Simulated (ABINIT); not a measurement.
# CaO (Fm-3m): G0W0 in ABINIT against the plane-wave cutoff, part 2 of 2

Aim: move the plane-wave cutoff of a G0W0 run on CaO (Fm-3m) over a wide range.

ABINIT 10.8.3; PBE and many-body steps on it, plane waves. Known limits of the many-body steps: not at the basis limit; coarse k mesh.

So far. Step 5 (Empty states on the mesh, 4×4×4 mesh, 32 bands): On this mesh the gap is 3.661 eV. Step 6 (Screening, 4×4×4 mesh, 28 bands, screening to 130.6 eV): Local fields lower ε∞ by 9 %. On a Γ-centred mesh this coarse the value itself is usually too large, while a short band sum pulls it down.

**8. Screening, 4×4×4 mesh, 28 bands, screening to 130.6 eV**

This step: RPA screening on PBE, plane waves, norm-conserving pseudopotentials.

Input file run.abi:

```
acell 3*1.0 Angstrom
rprim 
  -0.000000000000 2.403555696000 2.403555696000
  2.403555696000 -0.000000000000 2.403555696000
  2.403555696000 2.403555696000 -0.000000000000
ntypat 2
znucl 20 8
natom 2
typat 1 2
xred 
  0.000000000000 0.000000000000 0.000000000000
  0.500000000000 0.500000000000 0.500000000000
pp_dirpath "pseudos"
pseudos "Ca.upf, O.upf"
ecut 29
ngkpt 4 4 4
nshiftk 1
shiftk 0 0 0
kptopt 1
chksymbreak 0
istwfk *1
occopt 1
irdwfk 1
optdriver 3
nband 28
ecuteps 4.8
inclvkb 2
awtr 1
symchi 1
indata_prefix "in"
outdata_prefix "out"
tmpdata_prefix "tmp"
```

Run with:

```
> OMP_NUM_THREADS=1 mpirun -n 4 abinit run.abi > log
```

Numbers of over 12 decimals in the logs are rounded to 6 here.

The log of the run:

```text
.Version 10.8.3 of ABINIT. v10.8.2 released Aug 2026.

 Symmetries : space group Fm -3 m (#225); Bravais cF (face-center cubic)
[... echo of the input left out ...]
== DATASET  1 ==================================================================
-   mpi_nproc: 4, omp_nthreads: 1 (-1 if OMP is not activated)

--- !DatasetInfo
iteration_state: {dtset: 1, }
dimensions: {natom: 2, nkpt: 8, mband: 28, nsppol: 1, nspinor: 1, nspden: 1, mpw: 1411, }
cutoff_energies: {ecut:  29.0, pawecutdg:  -1.0, }
electrons: {nelect:   1.60000000E+01, charge:   0.00000000E+00, occopt:   1.00000000E+00, tsmear:   1.00000000E-02, }

 SCREENING: Calculation of the susceptibility and dielectric matrices

 Based on a program developped by R.W. Godby, V. Olevano, G. Onida, and L. Reining.
 Incorporated in ABINIT by V. Olevano, G.-M. Rignanese, and M. Torrent.
.Using double precision arithmetic ; gwpc =  8

[... cell and pseudopotentials left out ...]
--------------------------------------------------------------------------------

 ==== K-mesh for the wavefunctions ====
 Number of points in the irreducible wedge :     8
[... list of points left out ...]
 Together with 48 symmetry operations and time-reversal symmetry
 yields    64 points in the full Brillouin Zone.

 ==== Q-mesh for the screening function ====
 Number of points in the irreducible wedge :     8
[... list of points left out ...]
 Together with 48 symmetry operations and time-reversal symmetry
 yields    64 points in the full Brillouin Zone.

 setmesh: FFT mesh size selected  =    24x   24x   24
          total number of points  =        13824

 vcoul_init : cutoff-mode = AUXILIARY_FUNCTION
 q-points for optical limit:   1
     1)      0.000010    0.000020    0.000030

- screening: taking advantage of time-reversal symmetry
- Maximum band index for partially occupied states nbvw = 8
- Remaining bands to be divided among processors   nbcw = 20
- Number of bands treated by each node ~5

 Number of electrons calculated from density =   16.0000; Expected =   16.0000
 average of density, n =  0.085375
 r_s =    1.4088
 omega_plasma =   28.1852 [eV]

 calculating chi0 at frequencies [eV] :
  1    0.000000E+00    0.000000E+00
  2    0.000000E+00    2.818519E+01

--------------------------------------------------------------------------------
  q-point number  1        q = ( 0.000000, 0.000000, 0.000000) [r.l.u.]
--------------------------------------------------------------------------------
[... chi0 elements left out ...]
 For q-point:  0.000010 0.000020 0.000030
  dielectric constant =   3.6574
  dielectric constant without local fields =   4.0021

  Average fulfillment of the sum rule on Im[epsilon] for q-point    1 :     34.20  [%]
[... wings left out ...]
  q-point number  2        q = ( 0.250000, 0.000000, 0.000000) [r.l.u.]
--------------------------------------------------------------------------------
[... chi0 elements left out ...]
  Average fulfillment of the sum rule on Im[epsilon] for q-point    2 :     58.24  [%]

 [... 6 further q-points ...]
```

Wall time 3.5 s (4 MPI ranks of Arm Neoverse V2, shared host); peak memory 0.37 GiB; 13 s of CPU time.

This step gave:

* ε∞ with local fields, on this mesh, along the program's q direction: 3.657
* the same without local fields: 4.002
* plasma frequency: 28.19 eV
* plane waves in the screening matrix: 113

**9. 29 Ha**

The self-energy is evaluated for the states that the input lists, and the levels follow from it, in one-shot runs by the linearised quasiparticle equation.

This step: G0W0 on PBE, plane waves, norm-conserving pseudopotentials.

run.abi, as its differences from that of step 8:

```diff
@@ -23,8 +23,17 @@
 irdwfk 1
-optdriver 3
+optdriver 4
 nband 28
+gwcalctyp 0
+ecutsigx 29
+symsigma 1
+nkptgw 2
+kptgw 
+  0.0000000000 0.0000000000 0.0000000000
+  0.5000000000 0.5000000000 0.0000000000
+bdgw 
+  6 12
+  7 10
 ecuteps 4.8
-inclvkb 2
-awtr 1
-symchi 1
+irdscr 1
+ppmodel 1
 indata_prefix "in"
```

The log of the run:

```text
.Version 10.8.3 of ABINIT. v10.8.2 released Aug 2026.

 Symmetries : space group Fm -3 m (#225); Bravais cF (face-center cubic)
[... echo of the input left out ...]
== DATASET  1 ==================================================================
-   mpi_nproc: 4, omp_nthreads: 1 (-1 if OMP is not activated)

--- !DatasetInfo
iteration_state: {dtset: 1, }
dimensions: {natom: 2, nkpt: 8, mband: 28, nsppol: 1, nspinor: 1, nspden: 1, mpw: 1411, }
cutoff_energies: {ecut:  29.0, pawecutdg:  -1.0, }
electrons: {nelect:   1.60000000E+01, charge:   0.00000000E+00, occopt:   1.00000000E+00, tsmear:   1.00000000E-02, }

 SIGMA: Calculation of the GW corrections

 Based on a program developped by R.W. Godby, V. Olevano, G. Onida, and L. Reining.
 Incorporated in ABINIT by V. Olevano, G.-M. Rignanese, and M. Torrent.
.Using double precision arithmetic ; gwpc =  8

[... cell and pseudopotentials left out ...]
--------------------------------------------------------------------------------

 ==== K-mesh for the wavefunctions ====
 Number of points in the irreducible wedge :     8
[... list of points left out ...]
 Together with 48 symmetry operations and time-reversal symmetry
 yields    64 points in the full Brillouin Zone.

 ==== Q-mesh for screening function ====
 Number of points in the irreducible wedge :     8
[... list of points left out ...]
 Together with 48 symmetry operations and time-reversal symmetry
 yields    64 points in the full Brillouin Zone.

 vcoul_init : cutoff-mode = AUXILIARY_FUNCTION
 q-points for optical limit:   1
     1)      0.000010    0.000020    0.000030
 setmesh: FFT mesh size selected  =    32x   32x   32
          total number of points  =        32768

 Number of electrons calculated from density =   16.0000; Expected =   16.0000
[...]
number of omega for Sigma on real axis              0
 max omega for Sigma on real axis  [eV]           0.00
 zcut for avoiding poles [eV]                     0.10

 EPSILON^-1 parameters (SCR file):
 dimension of the eps^-1 matrix on file            113
 dimension of the eps^-1 matrix used               113
 number of plane-waves for wavefunctions          1411
 number of bands                                    28
 number of q-points in IBZ                           8
 number of frequencies                               2
 number of real frequencies                          1
 number of imag frequencies                          1

 matrix elements of self-energy operator (all in [eV])

 Perturbative Calculation

--- !SelfEnergy_ee
iteration_state: {dtset: 1, }
kpoint     : [   0.000,    0.000,    0.000, ]
spin       : 1
KS_gap     :    4.741
QP_gap     :    6.073
Delta_QP_KS:    1.332
data: !SigmaeeData |
     Band     E0 <VxcDFT>   SigX SigC(E0)      Z dSigC/dE  Sig(E)    E-E0       E
        6   5.091 -19.392 -24.596   4.766   0.791  -0.265 -19.738  -0.346   4.744
        7   5.091 -19.392 -24.596   4.766   0.791  -0.265 -19.738  -0.346   4.744
        8   5.091 -19.392 -24.596   4.766   0.791  -0.265 -19.738  -0.346   4.744
[...]
--- !SelfEnergy_ee
iteration_state: {dtset: 1, }
kpoint     : [   0.500,    0.500,    0.000, ]
spin       : 1
KS_gap     :    4.035
QP_gap     :    6.303
Delta_QP_KS:    2.268
data: !SigmaeeData |
     Band     E0 <VxcDFT>   SigX SigC(E0)      Z dSigC/dE  Sig(E)    E-E0       E
[...]
9   8.759 -11.434  -5.852  -3.488   0.853  -0.173  -9.648   1.786  10.545
       10  13.142 -16.125  -8.820  -3.832   0.835  -0.197 -13.225   2.900  16.042

== END DATASET(S) ==============================================================
================================================================================

 -outvars: echo values of variables after computation  --------
           etotal      0.0000000000E+00
            nband          28
             nkpt           8
          spgroup         225
 [... the other variables as echoed above ...]

 Calculation completed.
```

The job ended after 2.5 s (4 MPI ranks; peak memory 0.11 GiB; 9.3 s of CPU time).

Numbers from this step:

```yaml
g0w0_gap_on_the_points_computed: 5.801 eV
starting_gap_on_the_mesh: 3.669 eV
k_of_the_valence_top: 0, 0, 0
k_of_the_conduction_bottom: 0.5, 0.5, 0
z_at_the_valence_top: 0.791
z_at_the_conduction_bottom: 0.853
least_direct_g0w0_gap_on_the_computed_points: 6.074 eV
```

The gap on the mesh goes from 3.67 eV to 5.80 eV, a correction of +2.13 eV.

**10. Screening, 4×4×4 mesh, 28 bands, screening to 130.6 eV**

This step: RPA screening on PBE, plane waves, norm-conserving pseudopotentials.

run.abi, as its differences from that of step 9:

```diff
@@ -14,3 +14,3 @@
 pseudos "Ca.upf, O.upf"
-ecut 29
+ecut 36
 ngkpt 4 4 4
@@ -23,17 +23,8 @@
 irdwfk 1
-optdriver 4
+optdriver 3
 nband 28
-gwcalctyp 0
-ecutsigx 29
-symsigma 1
-nkptgw 2
-kptgw 
-  0.0000000000 0.0000000000 0.0000000000
-  0.5000000000 0.5000000000 0.0000000000
-bdgw 
-  6 12
-  7 10
 ecuteps 4.8
-irdscr 1
-ppmodel 1
+inclvkb 2
+awtr 1
+symchi 1
 indata_prefix "in"
```

The log of the run:

```text
.Version 10.8.3 of ABINIT. v10.8.2 released Aug 2026.

 Symmetries : space group Fm -3 m (#225); Bravais cF (face-center cubic)
[... echo of the input left out ...]
== DATASET  1 ==================================================================
-   mpi_nproc: 4, omp_nthreads: 1 (-1 if OMP is not activated)

--- !DatasetInfo
iteration_state: {dtset: 1, }
dimensions: {natom: 2, nkpt: 8, mband: 28, nsppol: 1, nspinor: 1, nspden: 1, mpw: 1964, }
cutoff_energies: {ecut:  36.0, pawecutdg:  -1.0, }
[...]
--------------------------------------------------------------------------------
[... chi0 elements left out ...]
 For q-point:  0.000010 0.000020 0.000030
  dielectric constant =   3.6547
  dielectric constant without local fields =   3.9986

  Average fulfillment of the sum rule on Im[epsilon] for q-point    1 :     34.19  [%]
[... wings left out ...]
  q-point number  2        q = ( 0.250000, 0.000000, 0.000000) [r.l.u.]
--------------------------------------------------------------------------------
[... chi0 elements left out ...]
  Average fulfillment of the sum rule on Im[epsilon] for q-point    2 :     58.19  [%]

 [... 6 further q-points ...]
```

It took 3.6 s on 4 MPI ranks; peak memory 0.39 GiB; 14 s of CPU time.

Numbers from this step:

* ε∞ with local fields, on this mesh, along the program's q direction: 3.655
* the same without local fields: 3.999
* plasma frequency: 28.19 eV
* plane waves in the screening matrix: 113

**11. 36 Ha**

This step: G0W0 on PBE, plane waves, norm-conserving pseudopotentials.

run.abi, as its differences from that of step 10:

```diff
@@ -23,8 +23,17 @@
 irdwfk 1
-optdriver 3
+optdriver 4
 nband 28
+gwcalctyp 0
+ecutsigx 36
+symsigma 1
+nkptgw 2
+kptgw 
+  0.0000000000 0.0000000000 0.0000000000
+  0.5000000000 0.5000000000 0.0000000000
+bdgw 
+  6 12
+  7 10
 ecuteps 4.8
-inclvkb 2
-awtr 1
-symchi 1
+irdscr 1
+ppmodel 1
 indata_prefix "in"
```

The log of the run:

```text
.Version 10.8.3 of ABINIT. v10.8.2 released Aug 2026.

 Symmetries : space group Fm -3 m (#225); Bravais cF (face-center cubic)
[... echo of the input left out ...]
== DATASET  1 ==================================================================
-   mpi_nproc: 4, omp_nthreads: 1 (-1 if OMP is not activated)

--- !DatasetInfo
iteration_state: {dtset: 1, }
dimensions: {natom: 2, nkpt: 8, mband: 28, nsppol: 1, nspinor: 1, nspden: 1, mpw: 1964, }
cutoff_energies: {ecut:  36.0, pawecutdg:  -1.0, }
[...]
Band     E0 <VxcDFT>   SigX SigC(E0)      Z dSigC/dE  Sig(E)    E-E0       E
[...]
9   8.757 -11.435  -5.853  -3.487   0.853  -0.173  -9.648   1.787  10.544
       10  13.145 -16.134  -8.827  -3.833   0.836  -0.196 -13.230   2.904  16.050

== END DATASET(S) ==============================================================
================================================================================

 -outvars: echo values of variables after computation  --------
           etotal      0.0000000000E+00
            nband          28
             nkpt           8
          spgroup         225
 [... the other variables as echoed above ...]

 Calculation completed.
```

Wall time 2.7 s (4 MPI ranks); peak memory 0.13 GiB; 10 s of CPU time.

This step gave:

```
G0W0 gap on the points computed              : 5.802 eV
starting gap on the mesh                     : 3.662 eV
k of the valence top                         : 0, 0, 0
k of the conduction bottom                   : 0.5, 0.5, 0
least direct G0W0 gap on the computed points : 6.085 eV
```

Against the run before, the gap moves by +0.001 eV.

**12. Screening, 4×4×4 mesh, 28 bands, screening to 130.6 eV**

This step: RPA screening on PBE, plane waves, norm-conserving pseudopotentials.

run.abi, as its differences from that of step 11:

```diff
@@ -14,3 +14,3 @@
 pseudos "Ca.upf, O.upf"
-ecut 36
+ecut 45
 ngkpt 4 4 4
@@ -23,17 +23,8 @@
 irdwfk 1
-optdriver 4
+optdriver 3
 nband 28
-gwcalctyp 0
-ecutsigx 36
-symsigma 1
-nkptgw 2
-kptgw 
-  0.0000000000 0.0000000000 0.0000000000
-  0.5000000000 0.5000000000 0.0000000000
-bdgw 
-  6 12
-  7 10
 ecuteps 4.8
-irdscr 1
-ppmodel 1
+inclvkb 2
+awtr 1
+symchi 1
 indata_prefix "in"
```

The log of the run:

```text
.Version 10.8.3 of ABINIT. v10.8.2 released Aug 2026.

 Symmetries : space group Fm -3 m (#225); Bravais cF (face-center cubic)
[... echo of the input left out ...]
== DATASET  1 ==================================================================
-   mpi_nproc: 4, omp_nthreads: 1 (-1 if OMP is not activated)

--- !DatasetInfo
iteration_state: {dtset: 1, }
dimensions: {natom: 2, nkpt: 8, mband: 28, nsppol: 1, nspinor: 1, nspden: 1, mpw: 2733, }
cutoff_energies: {ecut:  45.0, pawecutdg:  -1.0, }
[...]
--------------------------------------------------------------------------------
[... chi0 elements left out ...]
 For q-point:  0.000010 0.000020 0.000030
  dielectric constant =   3.6550
  dielectric constant without local fields =   3.9989

  Average fulfillment of the sum rule on Im[epsilon] for q-point    1 :     34.19  [%]
[... wings left out ...]
  q-point number  2        q = ( 0.250000, 0.000000, 0.000000) [r.l.u.]
--------------------------------------------------------------------------------
[... chi0 elements left out ...]
  Average fulfillment of the sum rule on Im[epsilon] for q-point    2 :     58.21  [%]

 [... 6 further q-points ...]
```

The job ended after 3.5 s (4 MPI ranks; peak memory 0.43 GiB; 14 s of CPU time).

Numbers from this step:

```
ε∞ with local fields, on this mesh, along the program's q direction : 3.655
the same without local fields                                       : 3.999
plasma frequency                                                    : 28.19 eV
plane waves in the screening matrix                                 : 113
```

**13. 45 Ha**

This step: G0W0 on PBE, plane waves, norm-conserving pseudopotentials.

run.abi, as its differences from that of step 12:

```diff
@@ -23,8 +23,17 @@
 irdwfk 1
-optdriver 3
+optdriver 4
 nband 28
+gwcalctyp 0
+ecutsigx 45
+symsigma 1
+nkptgw 2
+kptgw 
+  0.0000000000 0.0000000000 0.0000000000
+  0.5000000000 0.5000000000 0.0000000000
+bdgw 
+  6 12
+  7 10
 ecuteps 4.8
-inclvkb 2
-awtr 1
-symchi 1
+irdscr 1
+ppmodel 1
 indata_prefix "in"
```

The log of the run:

```text
.Version 10.8.3 of ABINIT. v10.8.2 released Aug 2026.

 Symmetries : space group Fm -3 m (#225); Bravais cF (face-center cubic)
[... echo of the input left out ...]
== DATASET  1 ==================================================================
-   mpi_nproc: 4, omp_nthreads: 1 (-1 if OMP is not activated)

--- !DatasetInfo
iteration_state: {dtset: 1, }
dimensions: {natom: 2, nkpt: 8, mband: 28, nsppol: 1, nspinor: 1, nspden: 1, mpw: 2733, }
cutoff_energies: {ecut:  45.0, pawecutdg:  -1.0, }
[...]
Band     E0 <VxcDFT>   SigX SigC(E0)      Z dSigC/dE  Sig(E)    E-E0       E
[...]
9   8.757 -11.435  -5.853  -3.488   0.853  -0.173  -9.649   1.786  10.542
       10  13.146 -16.135  -8.828  -3.833   0.835  -0.197 -13.233   2.902  16.047

== END DATASET(S) ==============================================================
================================================================================

 -outvars: echo values of variables after computation  --------
           etotal      0.0000000000E+00
            nband          28
             nkpt           8
          spgroup         225
 [... the other variables as echoed above ...]

 Calculation completed.
```

Run time: 2.8 s. Hardware: 4 MPI ranks; peak memory 0.15 GiB.

This step gave:

```yaml
g0w0_gap_on_the_points_computed: 5.803 eV
starting_gap_on_the_mesh: 3.661 eV
k_of_the_valence_top: 0, 0, 0
k_of_the_conduction_bottom: 0.5, 0.5, 0
least_direct_g0w0_gap_on_the_computed_points: 6.089 eV
```

Against the run before, the gap moves by +0.001 eV.

**14. Side by side**

Times are wall times on 4 MPI ranks of Arm Neoverse V2, shared host, good to a factor of about two. A run's time includes the screening step that it read.

```csv
run,mesh,bands,screening cutoff (eV),DFT gap (eV),gap on the mesh (eV),direct (eV),ε∞ used,time
22 Ha,4×4×4,28,130.6,3.704,5.803,6.010,3.68,4.9 s
29 Ha,4×4×4,28,130.6,3.669,5.801,6.074,3.66,5.9 s
36 Ha,4×4×4,28,130.6,3.662,5.802,6.085,3.65,6.4 s
45 Ha,4×4×4,28,130.6,3.661,5.803,6.089,3.65,6.3 s
```

**15. Outcome**

```yaml
22_ha: 5.803 eV
29_ha: 5.801 eV
36_ha: 5.802 eV
45_ha: 5.803 eV
known_limits: not at the basis limit; coarse k mesh
```

The setting moved: plane-wave cutoff. From 22 Ha to 45 Ha the gap moves by +0.00 eV. It holds to 0.03 eV from 22 Ha on. Bands and screening cutoff are coupled, so a series along one setting does not show full convergence. Bands and cutoff are finite, so the gap is not at the basis limit. The miss can reach some tenths of an eV and take either sign; the mesh is an error of its own. In the G0W0 runs levels were corrected at 2 k points alone, so a gap called «on the mesh» is the least over those, and an edge elsewhere would be missed. The 4×4×4 mesh is coarse for this cell, which bears on the long-range parts of exchange and screening.

[Paths, hosts, dates, memory and timing lines, banners, echoed tables and standing remarks are left out of the program output.]

[Logs are printed without paths, hosts, clocks, repeated set-up lines and the standing remarks that a program may print on its own settings, such as how far it seeks lower states.]

[Runs of the session that timed out or met a known fault of the program may be left out.]

[Hosts, paths, dates, database ids (printed as entryN), source tags and the programs' standing remarks are cut or masked in the printed files.]

[G0W0 gaps are taken among the corrected bands and points alone; a level outside them can change the order at an edge.]

[Where the unnamed code stands beside ABINIT at settings called matched, ABINIT's density can come from a denser mesh and the files from another edition; pairs whose starting gaps differed by over 0.03 eV were left out, so agreement reads better than it is.]
